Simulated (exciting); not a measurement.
Two BSE runs for the S K edge of SF6, space group Im-3m. Run A: exciting, all-electron LAPW+lo, LDA, exchange and screened direct term (singlet BSE), 3×3×3 shifted k points, 33 conduction bands, |G+q| up to 3 bohr⁻¹, full RPA screening with nempty = 62, Lorentzian half width 0.45 eV. Run B has a fault in its input.

Energy from the Kohn–Sham onset, core level to the lowest empty state found on the meshes used; one zero for both, scaled to A's maximum:

```tsv
E (eV)	A	B
-7.5	0.01	0.00
-7.0	0.01	0.00
-6.5	0.01	0.00
-6.0	0.02	0.00
-5.5	0.03	0.00
-5.0	0.04	0.00
-4.5	0.07	0.00
-4.0	0.12	0.00
-3.5	0.29	0.00
-3.0	0.82	0.00
-2.5	0.71	0.00
-2.0	0.25	0.00
-1.5	0.11	0.00
-1.0	0.06	0.00
-0.5	0.04	0.00
0.0	0.03	0.00
0.5	0.02	0.00
1.0	0.02	0.00
1.5	0.01	0.00
2.0	0.01	0.00
2.5	0.01	0.00
3.0	0.01	0.00
3.5	0.01	0.00
4.0	0.01	0.00
4.5	0.01	0.00
5.0	0.01	0.00
5.5	0.01	0.00
6.0	0.01	0.00
6.5	0.01	0.00
7.0	0.01	0.00
7.5	0.01	0.00
8.0	0.00	0.00
8.5	0.00	0.00
9.0	0.01	0.00
9.5	0.01	0.00
10.0	0.01	0.00
10.5	0.01	0.00
11.0	0.01	0.00
11.5	0.01	0.00
12.0	0.01	0.00
12.5	0.01	0.00
13.0	0.01	0.00
13.5	0.02	0.00
14.0	0.01	0.00
14.5	0.01	0.00
15.0	0.01	0.00
15.5	0.01	0.00
16.0	0.01	0.00
16.5	0.01	0.00
17.0	0.01	0.00
17.5	0.01	0.00
18.0	0.01	0.00
18.5	0.01	0.00
19.0	0.01	0.00
19.5	0.01	0.00
20.0	0.01	0.00
20.5	0.01	0.00
```

**Question.** What most likely went wrong in run B?

Far too few conduction bands in the BSE (conduction bands from 33 to 1). Against run A the r.m.s. difference is 100 %. The highest maximum lies at -0.6 eV (0.00), against -2.8 eV (1.00). The first bright state moves from -2.79 to -1.15 eV. Transitions to the missing bands are absent and can't mix into the lines that are left. Other settings could leave a like mark; this is the change that was made.

Measured cost of this study's runs, whether or not they are used above (exciting, LDA, LAPW, SF6, 7 atoms, k-mesh 3×3×3), all on 2 MPI ranks of Arm Neoverse V1, shared host:

| run | empty bands | runs | wall time |
| --- | --- | --- | --- |
| SCF | – | 2 | 76 to 81 s each |
| core-level BSE | 33 | 1 | 20 min |
| core-level BSE, from stored matrix elements (altered settings) | 1 | 1 | 1.7 min |

Each time is that of one step. Some steps read the files of earlier runs, which need not all be listed here.

[Banner, clock and machine lines of the logs are left out without a mark of their own.]

[Logs are printed without paths, hosts, clocks, repeated set-up lines and the standing remarks that a program may print on its own settings, such as how far it seeks lower states.]

[Hosts, paths, dates, database ids (printed as entryN), source tags and the programs' standing remarks are cut or masked in the printed files.]
